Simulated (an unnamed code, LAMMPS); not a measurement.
# How settings change the result for liquid mixture of formic acid and dimethyl sulfoxide at 300 K (180 atoms)

Aim: see how far forces, energy, pressure and gap of liquid mixture of formic acid and dimethyl sulfoxide at 300 K (180 atoms) move when the settings change, and what each change costs. A setting counts as converged where the r.m.s. difference of forces stays under 1 % of the r.m.s. force.

Main program and level: unnamed code; Kohn-Sham DFT, PBE+D4, PAW (set soft_2), plane waves.

## Step 1: The structure

The cell holds 180 atoms: 36 C, 7 S, 51 O and 86 H. Its edges and angles: a = 13.014 Å, b = 13.014 Å, c = 13.014 Å, α = 90.0°, β = 90.0°, γ = 90.0°. 22 formic acid, 7 dimethyl sulfoxide placed at random, at 1.18 g/cm³; overlaps pushed apart, then 10 ps at 450 K with MMFF94 bonds, angles, torsions, charges and radii (Halgren, J. Comput. Chem. 17, 490 (1996)) in harmonic and 12-6 forms. Snapshot after 20 ps at 300 K and fixed volume.

Limits known from the start: The network of contacts between molecules at the start is that of the classical potential that made the cell, and needn't be the one that DFT or experiment would give. The density was typed from a rule of thumb and may lie off the real one at this temperature. Only the Γ point is sampled in the main run, in a cell whose shortest periodic width is 13 Å.

## Step 2: Making the structure

A classical potential supplies the starting structure, since it reaches far longer times than DFT.

This step: classical MD, MMFF94 bonds, angles, torsions, charges and radii (Halgren, J. Comput. Chem. 17, 490 (1996)) in harmonic and 12-6 forms (LAMMPS 22 Jul 2025 - Update 4).

Input file in.lmp:

```
# liquid mixture of formic acid and dimethyl sulfoxide
units real
atom_style full
boundary p p p
bond_style harmonic
angle_style harmonic
dihedral_style opls
improper_style harmonic
special_bonds lj 0 0 0.5 coul 0 0 0.75
read_data data.lmp
neigh_modify delay 0 every 1 check yes one 4000
comm_modify cutoff 12.0
timestep 0.5
thermo_style custom step time temp pe press density
thermo_modify norm yes
# push overlapping molecules apart
pair_style soft 2.6
pair_coeff * * 0.0
variable a equal ramp(1,60)
fix ad all adapt 1 pair soft a * * v_a
velocity all create 450 304306 mom yes dist gaussian
fix lim all nve/limit 0.03
fix lan all langevin 450 450 50 304307 zero yes
thermo 1000
run 3000 post no
unfix ad
pair_style lj/cut/coul/long 9.0
pair_modify mix arithmetic tail yes
pair_coeff 1 1 0.0678 3.3680   # C
pair_coeff 2 2 0.2681 3.6400   # S
pair_coeff 3 3 0.0763 2.9870   # O
pair_coeff 4 4 0.0216 2.5400   # H
pair_coeff 5 5 0.0763 3.0430   # O
pair_coeff 6 6 0.0678 3.4070   # C
# [... 19 lines left out ...]
compute msd all msd com yes
thermo 5000
fix md all nvt temp 300 300 100
run 20000 post no
print "== T300: mean square displacement over the hold $(c_msd[4]:%.2f) A^2"
unfix md
uncompute msd
write_dump all custom T300.dump id type xs ys zs modify sort id
```

Run with:

```sh
$ lmp -in in.lmp -log none -nocite
```

Numbers of over 12 decimals in the logs are rounded to 6 here.

Output:

```text
LAMMPS (22 Jul 2025 - Update 4)
Reading data file ...
  orthogonal box = (0 0 0) to (13.01351 13.01351 13.01351)
  180 atoms
  orthogonal box = (0 0 0) to (13.01351 13.01351 13.01351)
  151 bonds
  193 angles
  128 dihedrals
  22 impropers
   Step          Time           Temp          PotEng         Press         Density
         0   0              450            0.50682722     14080.163      1.1750004
      1000   500            415.54828      1.3424249      11932.756      1.1750004
      2000   1000           424.1694       1.3004359      10206.257      1.1750004
      3000   1500           464.9928       1.3393149      12770.677      1.1750004
PPPM initialization ...
  G vector (1/distance) = 0.29946982
  grid = 8 8 8
  estimated relative force accuracy = 3.5599958e-05
   Step          Time           Temp          PotEng         Press         Density
[... 14 lines left out ...]
      2000   1000           468.14577     -3.9503193      1011.9591      1.1750004
   Step          Time           Temp          PotEng         Press         Density
      2000   1000           468.14577     -3.9503193      1011.9591      1.1750004
[... 5 lines left out ...]
   Step          Time           Temp          PotEng         Press         Density
[... 4 lines left out ...]
   Step          Time           Temp          PotEng         Press         Density
[... 2 lines left out ...]
     25000   24000          297.75305     -4.4526208      1568.6753      1.1750004
     30000   29000          298.83637     -4.5412582     -3037.389       1.1750004
     35000   34000          310.27453     -4.5471923      780.66333      1.1750004
     37000   36000          278.64491     -4.5491145     -525.94336      1.1750004
== T300: mean square displacement over the hold 12.76 A^2
```

The input also reads data.lmp (atoms, bonds and types; not printed here).

## Step 3: Plane-wave single point

The first run fixes the reference, at a cutoff of 420 eV.

Input file input.yaml:

```yaml
crystal:
  lattice:
    - [13.01351, 0.0, 0.0]
    - [0.0, 13.01351, 0.0]
    - [0.0, 0.0, 13.01351]
  atoms:
    - { symbol: C, position: [0.76396, 0.86601, 0.23106] }
    - { symbol: S, position: [0.84545, 0.97318, 0.20675] }
    - { symbol: C, position: [0.75189, 0.06766, 0.24702] }
    - { symbol: O, position: [0.9319, 0.97095, 0.28387] }
    - { symbol: H, position: [0.79032, 0.80684, 0.18074] }
    - { symbol: H, position: [0.68789, 0.88372, 0.20428] }
    - { symbol: H, position: [0.76449, 0.82842, 0.30212] }
    - { symbol: H, position: [0.74287, 0.06764, 0.33053] }
    - { symbol: H, position: [0.67931, 0.05244, 0.20946] }
    - { symbol: H, position: [0.77734, 0.14576, 0.22586] }
    - { symbol: C, position: [0.63497, 0.60266, 0.22692] }
    - { symbol: S, position: [0.53168, 0.67616, 0.17708] }
    - { symbol: C, position: [0.43805, 0.58632, 0.21734] }
    - { symbol: O, position: [0.51836, 0.77157, 0.23761] }
    - { symbol: H, position: [0.62052, 0.5686, 0.29915] }
    - { symbol: H, position: [0.69695, 0.65654, 0.22454] }
    - { symbol: H, position: [0.64026, 0.53945, 0.17682] }
    - { symbol: H, position: [0.46337, 0.51662, 0.18017] }
    - { symbol: H, position: [0.35592, 0.60476, 0.20113] }
    - { symbol: H, position: [0.45539, 0.57898, 0.29614] }
    - { symbol: C, position: [0.533, 0.29312, 0.22067] }
    - { symbol: S, position: [0.4641, 0.19754, 0.14543] }
    - { symbol: C, position: [0.42667, 0.28603, 0.04864] }
    - { symbol: O, position: [0.55294, 0.12972, 0.10881] }
    - { symbol: H, position: [0.59171, 0.2557, 0.26943] }
    - { symbol: H, position: [0.48471, 0.34052, 0.27254] }
    - { symbol: H, position: [0.5689, 0.3447, 0.16198] }
    - { symbol: H, position: [0.37925, 0.34779, 0.08524] }
    - { symbol: H, position: [0.37085, 0.24838, 0.99593] }
    - { symbol: H, position: [0.49681, 0.31668, 0.00625] }
    - { symbol: C, position: [0.01518, 0.8897, 0.55171] }
    - { symbol: S, position: [0.88339, 0.84409, 0.54264] }
    [... 142 atom lines left out ...]
    - { symbol: H, position: [0.50835, 0.73195, 0.43788] }
    - { symbol: O, position: [0.07743, 0.52783, 0.03272] }
    - { symbol: C, position: [0.9909, 0.5574, 0.98058] }
    - { symbol: O, position: [0.94059, 0.63166, 0.0115] }
    - { symbol: H, position: [0.09194, 0.57191, 0.09261] }
    - { symbol: H, position: [0.96682, 0.50076, 0.92063] }
kpoints:
  mp_grid: { grid: [1, 1, 1] }
hamiltonian:
  xc: pbe
  dispersion: d4
scf:
  occupations: { method: gaussian, width: 0.025 }
output:
  forces: true
  stress: true
  populations: intrinsic
  dos:
    method: { smearing: { sigma: 0.08 } }
    de: 0.1
    projected: { site_lists: { C: [C], H: [H], O: [O], S: [S] } }
  eigenvalues: true
  write_density: true
  write_potential: true
  volumetric_format: npy
  elf: true
```

Run with:

```sh
$ dft run input.yaml --threads 8 --pin off --max-ram 15872MiB --backend cpu --events-out ev --progress --plain --runs-dir out
```

Output:

```text
Engine: dft, x86_64-unknown-linux-gnu
Pseudopotentials: kind: paw
Pseudopotential: C, paw, valence charge 4, recommended cutoff 420 eV (normal), C.paw
Pseudopotential: S, paw, valence charge 6, recommended cutoff 420 eV (normal), S.paw
Pseudopotential: O, paw, valence charge 6, recommended cutoff 420 eV (normal), O.paw
Pseudopotential: H, paw, valence charge 1, recommended cutoff 420 eV (normal), H.paw
[... 5 lines on functional and potentials left out ...]
Crystal: 180 atoms, lattice volume = 2203.857 Å³
Basis set: ecut = 420 eV, 43003 PW (Γ), exchange–correlation on 180×180×180 points (8 copies of the dense FFT grid, shifted against one another)
Bands: 469, of which v1, the nominal top of the filled ones, is band 289 counted from 1 (288 counted from 0)
Symmetry: 1 space group operations
Space group: P1 (ITA 1), of the structure as read, at distance tolerance 1.3e-4 Å
k-points: 1
[... 9 lines on functional and potentials left out ...]
Initial density: superposition of atomic densities (neutral atoms: chi_scale 0, normalization atom), corrected by the library's trained network
Initial wavefunctions: pseudopotential atomic-orbital guess
Functional: x = pbe(κ = 0.804, μ = 0.219515), c = pbe(β = 0.066725)
SCF iter   1: F=—  HF=-45642.986522 eV  |F-HF|=—  |Δ(HF+E_count)|=         —  Δρ=5.95e-3  dr2=1.04e0  ethr=1.77e-3  ⟨swp⟩=6.0  Hψ=2180  notcnv=0  defer=74
preconditioner: auto → Resta (q_TF=auto, 2.183 Å⁻¹)  ε∞=2.5  [insulator: Δε(μ)=3.620 eV  Ē_g=15.376 eV  σ=0.025 eV  W_gap=1.00  n_scr=388 (ndim 8)  ℏωp=18.6 eV  f_vac=0.272  D(μ)=0.00/eV (n_scr^D=0)  ε∞_Penn≈2.5]
SCF iter   2: F=—  HF=-45642.751469 eV  |F-HF|=—  |Δ(HF+E_count)|=   2.35e-1  Δρ=3.51e-3  dr2=2.35e-1  ethr=1.80e-4  ⟨swp⟩=2.0  Hψ=811  notcnv=0  defer=175
SCF iter   3: F=—  HF=-45642.711104 eV  |F-HF|=—  |Δ(HF+E_count)|=   4.04e-2  Δρ=1.36e-3  dr2=7.19e-2  ethr=4.06e-5  ⟨swp⟩=2.0  Hψ=566  notcnv=0  defer=175
SCF iter   4: F=—  HF=-45642.696118 eV  |F-HF|=—  |Δ(HF+E_count)|=   1.50e-2  Δρ=5.11e-4  dr2=7.97e-3  ethr=1.24e-5  ⟨swp⟩=2.0  Hψ=543  notcnv=0  defer=175
SCF iter   5: F=—  HF=-45642.694791 eV  |F-HF|=—  |Δ(HF+E_count)|=   1.33e-3  Δρ=3.56e-4  dr2=2.75e-3  ethr=1.38e-6  ⟨swp⟩=2.0  Hψ=817  notcnv=0  defer=176
SCF iter   6: F=—  HF=-45642.694317 eV  |F-HF|=—  |Δ(HF+E_count)|=   4.74e-4  Δρ=1.10e-4  dr2=2.43e-4  ethr=4.76e-7  ⟨swp⟩=2.0  Hψ=571  notcnv=0  defer=176
SCF iter   7: F=—  HF=-45642.694325 eV  |F-HF|=—  |Δ(HF+E_count)|=   7.47e-6  Δρ=5.28e-5  dr2=5.53e-5  ethr=4.20e-8  ⟨swp⟩=2.0  Hψ=580  notcnv=0  defer=176
SCF iter   8: F=—  HF=-45642.694823 eV  |F-HF|=—  |Δ(HF+E_count)|=   4.98e-4  Δρ=1.48e-5  dr2=4.79e-6  ethr=9.57e-9  ⟨swp⟩=2.0  Hψ=582  notcnv=0  defer=176
SCF iter   9: F=—  HF=-45642.694825 eV  |F-HF|=—  |Δ(HF+E_count)|=   1.64e-6  Δρ=7.50e-6  dr2=1.15e-6  ethr=8.29e-10  ⟨swp⟩=2.0  Hψ=572  notcnv=0  defer=176
SCF iter  10: F=—  HF=-45642.694825 eV  |F-HF|=—  |Δ(HF+E_count)|=   1.70e-7  Δρ=3.87e-6  dr2=3.08e-7  ethr=1.99e-10  ⟨swp⟩=2.0  Hψ=582  notcnv=0  defer=176
SCF iter  11: F=-45642.694825 eV  HF=-45642.694825 eV  |F-HF|=2.72e-9  |Δ(HF+E_count)|=   1.09e-8  Δρ=9.17e-7  dr2=2.27e-8  ethr=1.73e-11  ⟨swp⟩=21.0  Hψ=4151  notcnv=0
SCF 1 converged in 11 iterations: F = -45642.694825 eV  dr2 = 2.27e-8
  greatest PAW one-centre occupation: 0.879 electrons in one spin orbital (limit 2), on the O atom at site 132 (counted from 0), in its partial waves of l = 0
WARN: The input density's exchange-correlation potential varies sharply where the density is thin. Do not read a vacuum level from v_tot or v_xc, or from such a field of the output density. On a cell that repeats whose density bears no net charge and no dipole along the vacuum's axis use v_es (v_loc + v_h of the components); [...]
SCF converged after 11 iterations
Free energy (F): -45642.694825 eV
Harris-Foulkes:  -45642.694825 eV  (|F-HF|=2.72e-9)
Internal energy: -45642.694825 eV  (E = F + TS)
E sigma→0 (E₀):  -45642.694825 eV
Fermi energy:    1.190112 eV
--- Per-component energies (eV) ---
  E_band       = -5082.383447
  E_kinetic    = 14107.388444
  E_local      = -46552.693463  (includes V_loc(G=0)·N_el)
  E_nonlocal   = 3788.388213
  E_hartree    = 17111.273074
  E_xc         = -6887.396045
  E_vxc        = -8470.980765  (∫ρ·V_xc dr)
  E_paw        = -15900.997103  (= ΣΔE_a)
  E_vpaw       = -2177.047235  (= ΣTr[D̂ρ^β])
  E_aug_tail   = 0.013664  (compensation charges beyond the density's cutoff)
  E_ewald      = -11300.092529
  E_disp       = -8.579081  (pairwise vdW)
  E_smearing   = -0.000000  (= −TS)
  E_closure    = -0.000000  (closes the sum)
  Σ components = -45642.694825   (vs F -45642.694825, Δ=0.00e0)
--- Forces (eV/Å), atoms counted from 1 ---
  atom   1  C      0.24023985    -0.24225216    -1.60108523
  atom   2  S     -0.74019641     0.25783373    -0.05367434
  atom   3  C      0.50658623     1.00256135     0.42038070
  atom   4  O      0.19477647    -0.20791402     0.17136913
  atom   5  H      0.46713018    -0.62450744    -0.82376351
  atom   6  H     -0.71767858     0.15921433     0.00833964
  atom   7  H     -0.03527077     0.12981570     2.02679945
  atom   8  H      0.07126416    -0.33167035     0.18160692
  atom   9  H     -0.29654905    -0.06724735    -0.29669794
  atom  10  H      0.11550500    -0.26242946    -0.07493052
  atom  11  C     -0.34995426     0.66847728    -0.26429791
  atom  12  S     -0.31709811    -0.10757228    -1.77433989
  atom  13  C     -0.93784389    -0.08626399    -0.68003836
  atom  14  O     -0.18902499     1.23089498     1.16621372
[...]
atom 179  H     -0.20826923     0.47188485     0.41482532
  atom 180  H      0.44510991     0.57800028     0.15141315
  max |Σ_I F_I| component: 5.43e-5 eV/Å
--- Stress (GPa, compression-positive) ---
       -0.561414       0.235245      -0.603941
        0.235246       1.131603      -0.068196
       -0.603941      -0.068196       1.546409
  P = ⅓ Tr σ = 0.7055 GPa (7.055 kbar)
--- Band table (eV) ---
  k-point 0: bands = ["-23.5111", "-23.4264", "-23.3479", "-23.1399", [... 453 levels ...], "10.3259", "10.3571", "10.3797", "10.3999", "10.4288", "10.4921", "10.5361", "10.5608", "10.5665", "10.5906", "10.6415", "10.6609"]
--- intrinsic populations: 180 sites ---
  site symbol       q [e]
     0      C      4.7159
     1      S      4.8500
     2      C      4.6977
[...]
179      H      0.8296
  spilling = 0.000000 (of n_electrons = 578.000000)
```

It took 18 s on 8 threads of Intel Xeon 6975P-C (Granite Rapids), shared host; peak memory 3.2 GiB; 2.1 min of CPU time.

The program notes that the exchange-correlation potential is rough where the density is thin.

Numbers from this run:

```
free energy                                      : -45642.6948 eV
free energy per atom                             : -253.5705 eV/atom
SCF cycles                                       : 11
pressure                                         : 0.7055 GPa
r.m.s. force component                           : 0.8493 eV/Å
longest force                                    : 3.622 eV/Å
Fermi energy                                     : 1.19 eV
gap (highest filled to lowest empty level) : 2.937 eV
```

The r.m.s. force component of 0.85 eV/Å and the pressure of 0.71 GPa set the scale for the differences below.

## Step 4: R2SCAN+rVV10 (500 eV)

The model changes to r2SCAN+rVV10: the semilocal functional is swapped along with the treatment of dispersion, so the differences belong to both. Besides, the cutoff goes from 420 to 500 eV.

This step: Kohn-Sham DFT, r2SCAN+rVV10, PAW (set soft_2), plane waves (unnamed code).

input.yaml, the sections that differ from step 3:

```yaml
hamiltonian:
  xc: r2scan
  dispersion: rvv10
output:
  forces: true
  stress: true
  populations: true
  dos:
    method: { smearing: { sigma: 0.08 } }
    de: 0.1
    projected: { site_lists: { C: [C], H: [H], O: [O], S: [S] } }
  eigenvalues: true
# crystal, kpoints, scf: as in step 3
```

Output:

```text
[...]
Crystal: 180 atoms, lattice volume = 2203.857 Å³
Basis set: ecut = 500 eV, 55803 PW (Γ), exchange–correlation on 432×432×432 points (64 copies of the dense FFT grid, shifted against one another)
Bands: 469, of which v1, the nominal top of the filled ones, is band 289 counted from 1 (288 counted from 0)
Symmetry: 1 space group operations
[...]
k-points: 1
[...]
rVV10 density: all electrons in the spheres
[...]
SCF iter   1: F=—  HF=-45716.681520 eV  |F-HF|=—  |Δ(HF+E_count)|=         —  Δρ=8.99e-3  dr2=2.09e0  dr2_τ=1.34e1  ethr=1.77e-3  ⟨swp⟩=7.0  Hψ=2189  notcnv=0  defer=79
[...]
SCF iter  10: F=—  HF=-45714.847920 eV  |F-HF|=—  |Δ(HF+E_count)|=   1.07e-6  Δρ=3.53e-6  dr2=2.89e-7  dr2_τ=3.77e-8  ethr=2.62e-10  ⟨swp⟩=2.0  Hψ=572  notcnv=0  defer=176
SCF iter  11: F=-45714.847921 eV  HF=-45714.847921 eV  |F-HF|=7.59e-8  |Δ(HF+E_count)|=   3.13e-7  Δρ=1.25e-6  dr2=3.95e-8  dr2_τ=5.42e-9  ethr=1.73e-11  ⟨swp⟩=16.0  Hψ=3097  notcnv=0
SCF 1 converged in 11 iterations: F = -45714.847921 eV  dr2 = 3.95e-8
[...]
SCF converged after 11 iterations
Free energy (F): -45714.847921 eV
[...]
Internal energy: -45714.847921 eV  (E = F + TS)
E sigma→0 (E₀):  -45714.847921 eV
Fermi energy:    1.082591 eV
[...]
Σ components = -45714.847921   (vs F -45714.847921, Δ=0.00e0)
--- Forces (eV/Å), atoms counted from 1 ---
  atom   1  C      0.23377898    -0.37319937    -1.67968342
  atom   2  S     -0.58961302     0.21947955     0.38805933
  atom   3  C      0.49670488     1.07643506     0.43372299
  atom   4  O     -0.23413361    -0.19015921    -0.16831754
[...]
atom 180  H      0.50265294     0.73752173     0.28791115
  max |Σ_I F_I| component: 5.74e-5 eV/Å
--- Stress (GPa, compression-positive) ---
       -2.670412       0.218640      -0.537278
        0.218641      -0.655918      -0.045208
       -0.537279      -0.045207      -0.524514
  P = ⅓ Tr σ = -1.2836 GPa (-12.836 kbar)
--- Band table (eV) ---
[...]
--- Löwdin populations: 180 sites ---
  site symbol       q [e]
     0      C      4.6202
     1      S      4.7786
     2      C      4.6025
[...]
179      H      0.8066
  spilling = 0.014839 (of n_electrons = 578.000000)
```

The job ended after 1.7 min (8 threads; peak memory 7.9 GiB; 13 min of CPU time).

Keys that differ from the reference: hamiltonian.dispersion = "rvv10" and hamiltonian.xc = "r2scan".

Forces differ from the reference by 228 meV/Å r.m.s., 27 % of their size; the pressure by -2.0 GPa and the gap by +0.45 eV. It took 1.7 min and 11 cycles; the reference's time can't be set against it, since the two runs asked for unlike analyses.

(Part 1 of 3 ends here.)

[Logs are printed without paths, hosts, clocks, repeated set-up lines and the standing remarks that a program may print on its own settings, such as how far it seeks lower states.]

[Hosts, paths, dates, database ids (printed as entryN), source tags and the programs' standing remarks are cut or masked in the printed files.]

[The MMFF94 radii named for the starting cell were scaled by 0.96; in molecules described by MMFF94, hydrogen bound to N, O or S took a small fixed 12-6 site in their place.]
